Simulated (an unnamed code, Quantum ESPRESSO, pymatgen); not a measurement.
# How much do settings and programs move the PBE cell of TiO2 (Rutile)?, part 2 of 2

A determination of TiO2 (Rutile) (American Mineralogist 80 448 1995; from the Crystallography Open Database) has the symmetry P4_2/mnm by its coordinates and, in the standard setting, a = 4.5922 Å, c = 2.9574 Å, at 300 K. Of 7 other database entries left by a screen for date, conditions and known doubts (one for each paper, copies merged, outliers from papers on other subjects dropped), 7 agree within 0.3 % on the edges; their volumes differ by -0.1 to +0.1 %. The database also has entries of this formula in I4_1/amd, Pbca and Pbcn, which weren't examined. The calculations give a static lattice, without the thermal and zero-point expansion that the measured cell holds, so a cell somewhat smaller than measured can be the better one. Before PBE is judged against this, how far do numerical settings and the program move its result?

Plane-wave DFT relaxations.

So far. Step 5 (PBE, k-mesh 8×8×12): PBE, k-mesh 8×8×12: volume error +2.5 %, against +2.5 % for PBE; the edges move by 0.00 % at most. Step 6 (PBE, norm-conserving): PBE, norm-conserving: volume error +2.4 %, against +2.5 % for PBE; the edges move by 0.03 % at most.

## 7. PBE (QE, GBRV)

Level of this step: DFT, PBE, plane waves, GBRV 1.5 ultrasoft potentials, scalar-relativistic, no spin, cell and ions relaxed at zero pressure, no thermal or zero-point expansion (Quantum ESPRESSO).

Another program, Quantum ESPRESSO, with other potentials tests how much of the PBE result belongs to the implementation.

The input, pw.in:

```
&control
  calculation = 'vc-relax'
  pseudo_dir = './'
  outdir = './tmp'
  disk_io = 'none'
  tstress = .true.
  tprnfor = .true.
  forc_conv_thr = 3.89e-04
  etot_conv_thr = 1.0e-4
  nstep = 60
/
&system
  ibrav = 0
  nat = 6
  ntyp = 2
  ecutwfc = 40
  ecutrho = 240
  occupations = 'smearing'
  smearing = 'fd'
  degauss = 0.00367
/
&electrons
  conv_thr = 3.0e-08
  mixing_beta = 0.4
  electron_maxstep = 120
/
&ions
/
&cell
  press_conv_thr = 0.15
/
ATOMIC_SPECIES
  Ti 47.867 ti_pbe_v1.4.uspp.F.UPF
  O 15.999 o_pbe_v1.2.uspp.F.UPF
CELL_PARAMETERS angstrom
  4.59220000 0.00000000 0.00000000
  0.00000000 4.59220000 0.00000000
  0.00000000 0.00000000 2.95740000
ATOMIC_POSITIONS crystal
  Ti 0.00000000 0.00000000 0.00000000
  Ti 0.50000000 0.50000000 0.50000000
  O 0.30496000 0.30496000 0.00000000
  O 0.19504000 0.80496000 0.50000000
  O 0.69504000 0.69504000 0.00000000
  O 0.80496000 0.19504000 0.50000000
K_POINTS automatic
  6 6 9 0 0 0
```

The run is started by

```sh
$ OMP_NUM_THREADS=1 mpirun -n 4 pw.x -nk 4 -in pw.in > pw.x.log
```

Numbers of over 12 decimals in the logs are rounded to 6 here.

Output:

```text
Program PWSCF v.7.5 starts

     This program is part of the open-source Quantum ESPRESSO suite
     for quantum simulation of materials; please cite
         "P. Giannozzi et al., J. Phys.:Condens. Matter 21 395502 (2009);
         "P. Giannozzi et al., J. Phys.:Condens. Matter 29 465901 (2017);
         "P. Giannozzi et al., J. Chem. Phys. 152 154105 (2020);
          URL
     in publications or presentations arising from this work. More details at

[...]
0.00000000   0.00000352   0.00000000            0.00        0.52        0.00
   0.00000000   0.00000000   0.00000246            0.00        0.00        0.36

     Message from routine punch:
     Nothing written, as per user request (disk_io='none')

     [... timings left out ...]
=------------------------------------------------------------------------------=
   JOB DONE.
=------------------------------------------------------------------------------=
[key lines of the parts left out:]
!    total energy              =    -368.45052782 Ry
the Fermi energy is     9.6394 ev
convergence has been achieved in  15 iterations
```

Conventional cell: a = 4.6455 Å (+1.16 %), c = 2.9652 Å (+0.26 %); volume 10.665 Å³ an atom.

PBE (QE, GBRV): volume error +2.6 %, against +2.5 % for PBE; the edges move by 0.05 % at most.

## 8. PBE (QE, PseudoDojo)

Another program, Quantum ESPRESSO, with other potentials tests how much of the PBE result belongs to the implementation.

pw.in: that of step 7 with these lines changed.

```diff
@@ -15,4 +15,4 @@
   ntyp = 2
-  ecutwfc = 40
-  ecutrho = 240
+  ecutwfc = 84
+  ecutrho = 336
   occupations = 'smearing'
@@ -32,4 +32,4 @@
 ATOMIC_SPECIES
-  Ti 47.867 ti_pbe_v1.4.uspp.F.UPF
-  O 15.999 o_pbe_v1.2.uspp.F.UPF
+  Ti 47.867 Ti.upf
+  O 15.999 O.upf
 CELL_PARAMETERS angstrom
```

Output:

```text
[banner, memory and clock lines left out]
Program PWSCF v.7.5 starts

          URL

     Message from routine setup:
     using ibrav=0 with symmetry is DISCOURAGED, use correct ibrav instead

     G-vector sticks info

     bravais-lattice index     =            0
     lattice parameter (alat)  =       8.6780  a.u.
     unit-cell volume          =     420.8703 (a.u.)^3
     number of atoms/cell      =            6
[...]
Total force =     0.000112     Total SCF correction =     0.000002

     Computing stress (Cartesian axis) and pressure

          total   stress  (Ry/bohr**3)                   (kbar)     P=        0.21
[...]
0.00000000   0.00000149   0.00000000            0.00        0.22        0.00
   0.00000000   0.00000000   0.00000130            0.00        0.00        0.19

     Message from routine punch:
     Nothing written, as per user request (disk_io='none')

     [... timings left out ...]
[key lines of the parts left out:]
!    total energy              =    -370.42274564 Ry
the Fermi energy is     9.7247 ev
convergence has been achieved in  18 iterations
```

Conventional cell: a = 4.6376 Å (+0.99 %), c = 2.9629 Å (+0.19 %); volume 10.620 Å³ an atom.

PBE (QE, PseudoDojo): volume error +2.2 %, against +2.5 % for PBE; the edges move by 0.13 % at most.

## 9. PBE, k-mesh 1×1×1

The next run changes the settings shown in the input.

The input, input.yaml:

```yaml
crystal:
  lattice:
    - [4.5922, 0.0, 0.0]
    - [0.0, 4.5922, 0.0]
    - [0.0, 0.0, 2.9574]
  atoms:
    - { symbol: Ti, position: [0.0, 0.0, 0.0] }
    - { symbol: Ti, position: [0.5, 0.5, 0.5] }
    - { symbol: O, position: [0.30496, 0.30496, 0.0] }
    - { symbol: O, position: [0.19504, 0.80496, 0.5] }
    - { symbol: O, position: [0.69504, 0.69504, 0.0] }
    - { symbol: O, position: [0.80496, 0.19504, 0.5] }
kpoints:
  mp_grid: { grid: [1, 1, 1] }
scf:
  occupations: { method: fermi_dirac, width: 0.05 }
  max_iter: 80
hamiltonian:
  xc: pbe
  pseudopotentials: { kind: paw, paw: { folder: soft_1 } }
relax:
  f_tol: 0.01
  max_steps: 30
  cell: { stress_tol: 0.02 }
output:
  forces: true
  stress: true
```

The run is started by

```sh
$ dft run input.yaml --threads 4 --pin off --max-ram 10240MiB --backend cpu --events-out ev --progress --plain --runs-dir out
```

Output:

```text
[...]
Crystal: 6 atoms, lattice volume = 62.367 Å³
Basis set: ecut = 420 eV, 1217 PW (Γ), exchange–correlation on 64×64×40 points (8 copies of the dense FFT grid, shifted against one another)
Bands: 30, of which v1, the nominal top of the filled ones, is band 24 counted from 1 (23 counted from 0)
Symmetry: 16 space group operations
[...]
k-points: 1
[...]
SCF iter   1: F=—  HF=-7273.125916 eV  |F-HF|=—  |Δ(HF+E_count)|=         —  Δρ=1.17e-1  dr2=8.36e0  ethr=3.10e-3  ⟨swp⟩=5.0  Hψ=101  notcnv=0
[...]
SCF iter   9: F=-7271.524487 eV  HF=-7271.524487 eV  |F-HF|=1.17e-8  |Δ(HF+E_count)|=   6.09e-7  Δρ=5.50e-6  dr2=1.34e-8  ethr=2.08e-10  ⟨swp⟩=4.0  Hψ=98  notcnv=0
SCF 1 converged in 9 iterations: F = -7271.524487 eV  dr2 = 1.34e-8
[...]
relax step   1: F+E_penalty+E_count = -7271.52448737 eV  Δ(F+E_penalty+E_count) = +0.000e0 eV  max|allowed force component| = 3.612e0 eV/Å  Δτ_max = 0.0000 Å  P = +19.238 GPa  Ω = 62.367 Å³  (9 SCF iters, dr2 threshold 1.00e-7 eV, accepted)
[...]
relax step   2: F+E_penalty+E_count = -7273.13834648 eV  Δ(F+E_penalty+E_count) = -1.614e0 eV  max|allowed force component| = 1.210e0 eV/Å  Δτ_max = 0.1072 Å  P = +5.500 GPa  Ω = 65.246 Å³  energy of the carried Pulay correction = -7.351e-3 eV  (8 SCF iters, dr2 threshold 6.00e-7 eV, accepted)
[...]
relax step   5: F+E_penalty+E_count = -7273.97945986 eV  Δ(F+E_penalty+E_count) = -6.890e-4 eV  max|allowed force component| = 6.463e-3 eV/Å  Δτ_max = 0.0043 Å  P = +0.010 GPa  Ω = 73.302 Å³  energy of the carried Pulay correction = -2.627e-2 eV  (5 SCF iters, dr2 threshold 6.00e-7 eV, accepted)
[...]
relax step  10: F+E_penalty+E_count = -7274.06616098 eV  Δ(F+E_penalty+E_count) = +3.025e-4 eV  max|allowed force component| = 2.352e-2 eV/Å  Δτ_max = 0.0052 Å  P = +0.036 GPa  Ω = 75.227 Å³  energy of the carried Pulay correction = -4.604e-3 eV  (6 SCF iters, dr2 threshold 6.00e-7 eV, accepted)
[...]
relax step  15: F+E_penalty+E_count = -7274.06917811 eV  Δ(F+E_penalty+E_count) = -3.820e-10 eV  max|allowed force component| = 4.939e-6 eV/Å  Δτ_max = 0.0000 Å  P = +0.003 GPa  Ω = 75.350 Å³  stress off target by 6.06e-3 GPa  SCF on the basis re-selected at this cell (its energy is not comparable with the rows above)  (6 SCF iters)
[...]
SCF converged after 6 iterations
Free energy (F): -7274.069178 eV
[...]
Internal energy: -7274.069178 eV  (E = F + TS)
E sigma→0 (E₀):  -7274.069178 eV
Entropy (-TS):   -0.000000 eV (-0.000 meV/atom)
Fermi energy:    7.591271 eV
[...]
--- Stress (GPa, compression-positive) ---
        0.006062      -0.000000      -0.000000
       -0.000000       0.006062      -0.000000
       -0.000000      -0.000000      -0.003018
  P = ⅓ Tr σ = 0.0030 GPa (0.030 kbar)
--- Relaxed structure (12 steps of the walk, 12 accepted, 3 SCFs on fresh bases) ---
[...]
cell:  # Å, volume = 75.3504 Å³
    - [5.032803, 0, 0.0]
    - [0, 5.032803, 0.0]
    - [0.0, 0.0, 2.974856]
  atoms:
    - { symbol: Ti, position: [5.036724521222387e-19, 1.2277016020479593e-18, 0.0] }
    - { symbol: Ti, position: [0.500000, 0.500000, 0.5] }
    - { symbol: O, position: [0.339791, 0.339791, 0.0] }
    - { symbol: O, position: [0.160209, 0.839791, 0.5] }
    - { symbol: O, position: [0.660209, 0.660209, 0.0] }
    - { symbol: O, position: [0.839791, 0.160209, 0.5] }
```

It took 3.1 s on 4 threads; peak memory 0.34 GiB; 7 s of CPU time.

The run finished. A setting was moved off its sound value on purpose, so it serves as a test and not as the result.

The fault put into the input: one k-point for a small cell (grid = [1, 1, 1]).

Cell at the end: a = 5.033 Å, c = 2.975 Å, against 4.644, 2.964 Å for PBE.

So few k-points sample the bands at unrepresentative places. The cure is a mesh converged for this cell size.

## 10. Side by side

```csv
run,Δa (%),Δc (%),c/a,ΔV (%),wall time
PBE,+1.12,+0.21,0.6382,+2.5,5.7 s
"PBE, k-mesh 3×3×4",+1.05,+0.33,0.6395,+2.4,1.9 s
"PBE, cutoff 600 eV",+1.12,+0.21,0.6382,+2.5,7.5 s
"PBE, k-mesh 8×8×12",+1.12,+0.21,0.6382,+2.5,13 s
"PBE, norm-conserving",+1.09,+0.21,0.6384,+2.4,32 s
"PBE (QE, GBRV)",+1.16,+0.26,0.6383,+2.6,-
"PBE (QE, PseudoDojo)",+0.99,+0.19,0.6389,+2.2,-
```

The measured c/a is 0.6440. The unnamed code times are on 4 threads of Intel Xeon 6975P-C (Granite Rapids), shared host.

## 11. Summary of results

```json
{
 "measured volume": "10.394 Å³ an atom",
 "PBE, base settings": "10.651 Å³ an atom (+2.5 %)",
 "range over the runs of the table": "+2.2 to +2.6 %"
}
```

What this shows: Among the runs of the table, settings and programs move the PBE volume by 0.3 points at most (PBE (QE, PseudoDojo)) and single edges by 0.13 %, against a volume error of +2.5 % in the base run. A denser mesh and a higher cutoff move no edge by more than 0.01 %. Across programs and their potentials the volume differs by +0.1 points (PBE (QE, GBRV)) and -0.3 points (PBE (QE, PseudoDojo)); their own cutoffs and meshes weren't tested, so this compares set-ups and not programs. Thermal and zero-point motion add to the measured volume, from a few tenths of a percent in stiff or open networks to a few percent in soft salts, soft metals and crystals of the lightest elements. A static lattice lacks it, so the fair target lies below the measured volume, by an amount that wasn't calculated. The series held 16 more runs that this account leaves out, of which 5 used unsound settings on purpose. Their results may lie outside the ranges given here.

[Logs are printed without paths, hosts, clocks, repeated set-up lines and the standing remarks that a program may print on its own settings, such as how far it seeks lower states.]

[Hosts, paths, dates, database ids (printed as entryN), source tags and the programs' standing remarks are cut or masked in the printed files.]

[Quantum ESPRESSO's closing line is left out.]
